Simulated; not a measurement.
# In-plane static dielectric constant and longitudinal phonon frequencies of hexagonal BaH₂

The hexagonal P6₃/mmc form of BaH₂ appears at high temperature or under pressure, and it is of interest as a conductor of hydride ions. Its polar vibrations determine how the lattice screens a charge and where the crystal reflects infrared light. I want the static dielectric constant and the longitudinal frequencies for a field normal to the c axis. I also want to know whether each longitudinal frequency can be estimated from one transverse mode alone.

## Oscillators in a common field

For one direction in the plane there are two polar modes. I treat each as a harmonic oscillator with coordinate Qⱼ and mode charge pⱼ = Σ Z*e/√M, driven by the macroscopic field E:

Q̈ⱼ = −ωⱼ²Qⱼ + pⱼE

Each mode adds pⱼQⱼ/Ω to the polarisation, where Ω without an index is the cell volume. Solving for an oscillating field gives

ε(ω) = ε∞ + Σ Ωⱼ²/(ωⱼ² − ω²), with Ωⱼ² = Sⱼe²/(ε₀Ωu)

I leave out damping, so the poles are sharp. I hold ε∞ constant because the vibrational quanta are far smaller than the electronic gap. I also clamp the cell. This omits no piezoelectric term, since the space group contains inversion.

A longitudinal mode has D = 0, so its frequency is a zero of ε(ω). The same condition fixes the field as E = −ΣpⱼQⱼ/(ε₀ε∞Ω). Put back into the equation of motion, it gives a matrix for the squared frequencies:

Mᵢⱼ = ωᵢ²δᵢⱼ + ΩᵢΩⱼ/ε∞

Taking a mode alone means keeping only its diagonal element. The off-diagonal element is the coupling through the shared field.

## Inputs

All material inputs are computed with the r2SCAN functional: the volume by relaxing the cell, the rest by linear response. Starting structures of one or more of the runs came from the Materials Project.

| quantity | symbol | value | unit | origin |
| --- | --- | --- | --- | --- |
| volume of the primitive cell | Ω | 102.29 | Å³ | computed [1] |
| electronic dielectric constant along this axis | ε_∞ | 4.685 | – | computed [1] |
| transverse frequency of polar mode 1 | ω_1 | 466.1 | cm⁻¹ | computed [1] |
| oscillator strength of mode 1, the squared mode charge (Σ Z* e/√M)² | S_1 | 4.650 | e²/u | computed [1] |
| transverse frequency of polar mode 2 | ω_2 | 959.9 | cm⁻¹ | computed [1] |
| oscillator strength of mode 2, the squared mode charge (Σ Z* e/√M)² | S_2 | 1.170 | e²/u | computed [1] |

[1] Computed: unnamed code, DFT r2SCAN, scalar-relativistic, plane waves, PAW; PAW set soft_1.

Constants: e = 1.6022×10⁻¹⁹ C; u = 1.6605×10⁻²⁷ kg; e^2/4πε_0 = 14.4 eV Å; c = 2.9979×10⁸ m/s.

The runs behind the computed values (settings):

| task | program | k mesh | cutoff | occupations | volume an atom (Å³) | gap on the mesh (eV) |
| --- | --- | --- | --- | --- | --- | --- |
| phonons by linear response | unnamed code | 9×9×6 | 500 eV | fixed | 17.049 | 2.29 |

## The static constant

To work in wavenumbers I first collect the constants. The factor 1.6022×10⁻¹⁹ turns eV into J, 10⁻²⁰ turns Å² into m², and 100 turns m into cm:

K = e²/[ε₀ u Å³ (2πc)²]

K = 4π × 14.4 × 1.6022×10⁻¹⁹ / (1.6605×10⁻²⁷ × 10⁻²⁰) / (2π × 2.9979×10⁸ × 100)² = 4.9210×10⁷ cm⁻² Å³ u/e²

The squared ionic plasma frequencies, Ωⱼ² = KSⱼ/Ω, are then

Ω₁² = 4.9210×10⁷ × 4.650/102.29 = 2.237×10⁶ cm⁻²

Ω₂² = 4.9210×10⁷ × 1.170/102.29 = 5.629×10⁵ cm⁻²

At zero frequency the contributions simply add:

ε(0) = ε∞ + Ω₁²/ω₁² + Ω₂²/ω₂²

ε(0) = 4.685 + 2.237×10⁶/466.1² + 5.629×10⁵/959.9² = 15.59

The lower mode supplies about 10 of this and the upper one only about 0.6.

## Each mode by itself

The diagonal elements give ω_L² = ω² + Ω²/ε∞:

ω_L1(alone) = √(466.1² + 2.237×10⁶/4.685) = 833.5 cm⁻¹

ω_L2(alone) = √(959.9² + 5.629×10⁵/4.685) = 1021 cm⁻¹

I distrust these values. For mode 1, Ω₁²/ε∞ is roughly 5×10⁵ cm⁻², while the squared transverse frequencies lie only about 7×10⁵ cm⁻² apart. First-order perturbation theory in the field needs the first number to be much the smaller.

## Both modes together

The trace of the matrix gives the sum A of the squared roots:

A = ω₁² + ω₂² + (Ω₁² + Ω₂²)/ε∞

A = 466.1² + 959.9² + (2.237×10⁶ + 5.629×10⁵)/4.685 = 1.7363×10⁶ cm⁻²

Writing ε(ω) as ε∞ Π(ω_Lj² − ω²)/Π(ωⱼ² − ω²) and setting ω = 0 gives their product B, which is the generalised Lyddane-Sachs-Teller relation:

B = ω₁²ω₂²ε(0)/ε∞ = 466.1² × 959.9² × 15.59/4.685 = 6.6611×10¹¹ cm⁻⁴

The roots follow from the quadratic equation, with A² − 4B = 3.503×10¹¹ cm⁻⁴:

ω_L1 = √{[1.7363×10⁶ − √(3.503×10¹¹)]/2} = 756.5 cm⁻¹

ω_L2 = √{[1.7363×10⁶ + √(3.503×10¹¹)]/2} = 1079 cm⁻¹

One zero lies between the transverse frequencies and one above both, as it must, because ε rises from −∞ to +∞ between the two poles and from −∞ to ε∞ above the upper one. To check the root extraction I return to the static constant:

ε∞(ω_L1ω_L2/ω₁ω₂)² = 4.685 × (756.5/466.1 × 1079/959.9)² = 15.59

| quantity | this estimate | held against | unit | estimate less reference |
| --- | --- | --- | --- | --- |
| strongest mode taken alone, against the diagonalisation of the dynamical matrix with the macroscopic field (longitudinal mode next above it) | 833.5 | 756.6 (a) | cm⁻¹ | +76.9 (+10.2 %) |
| highest mode taken alone, against the diagonalisation of the dynamical matrix with the macroscopic field (highest of these longitudinal modes) | 1021 | 1079 (a) | cm⁻¹ | −58 (−5.4 %) |
| highest zero of ε(ω), against the diagonalisation of the dynamical matrix with the macroscopic field | 1079 | 1079 (a) | cm⁻¹ | 0 (+0.0 %) |
| static dielectric constant, against the relaxed-ion tensor of the same run | 15.59 | 15.59 (a) | – | 0 (+0.0 %) |

(a) Full calculation, as in [1].

## What the comparison says

The references come from the same calculation: the diagonalisation of the dynamical matrix with the macroscopic field for the frequencies, and the relaxed-ion tensor for the static constant. The coupled roots and the static constant agree with them to rounding. They are the same physics in another form, so this confirms my units and bookkeeping, not the prediction for a real crystal.

The single-mode estimates do test an approximation. The lower one is 76.9 cm⁻¹ too high (10.2 %) and the upper one 58 cm⁻¹ too low (5.4 %). The matrix shows why: an off-diagonal element pushes the two eigenvalues apart and leaves their sum unchanged. With two modes the signs of these errors are therefore fixed. Pairing each longitudinal mode with one transverse mode is itself only a convention, since the coupling mixes their displacement patterns.

For this crystal I would use the single-mode formula only as a rough guide. The coupled result puts the bands of negative ε, where reflectivity is high, at 466.1–756.5 and 959.9–1079 cm⁻¹. Damping would round their edges.

## How far I trust the inputs

Semilocal functionals tend to overestimate ε∞. An excess of 5 % would lower A by a little under 2 %, and so the longitudinal frequencies by about 1 %. That is well below the error of treating the modes separately.

The static constant is more exposed, because its largest part varies as 1/ω₁². An error of 3 % in ω₁ changes ε(0) by about 4 %. Mobile hydride ions make the harmonic picture doubtful in the hot phase, and at low frequency their conduction would mask the lattice constant I have calculated.

## A neighbouring quantity: the deuteride

The same law gives the static constant of the deuteride. At zero frequency the inertial term vanishes, so at fixed geometry ε(0) should not change with the isotope, although the hydrogen-dominated frequencies should fall by a factor of nearly √2. Comparing the lattice part of ε(0) in the two compounds would test the harmonic approximation, including the neglect of hydrogen's zero-point motion.

Measured cost of this study's runs, whether or not they are used above (r2SCAN, BaH2, 6 atoms, k-mesh 9×9×6, cutoff 500 eV), all on 8 threads of Arm Neoverse V1, shared host:

| run | wall time |
| --- | --- |
| cell relaxation | 16 s |
| DFPT phonons | 2.4 min |
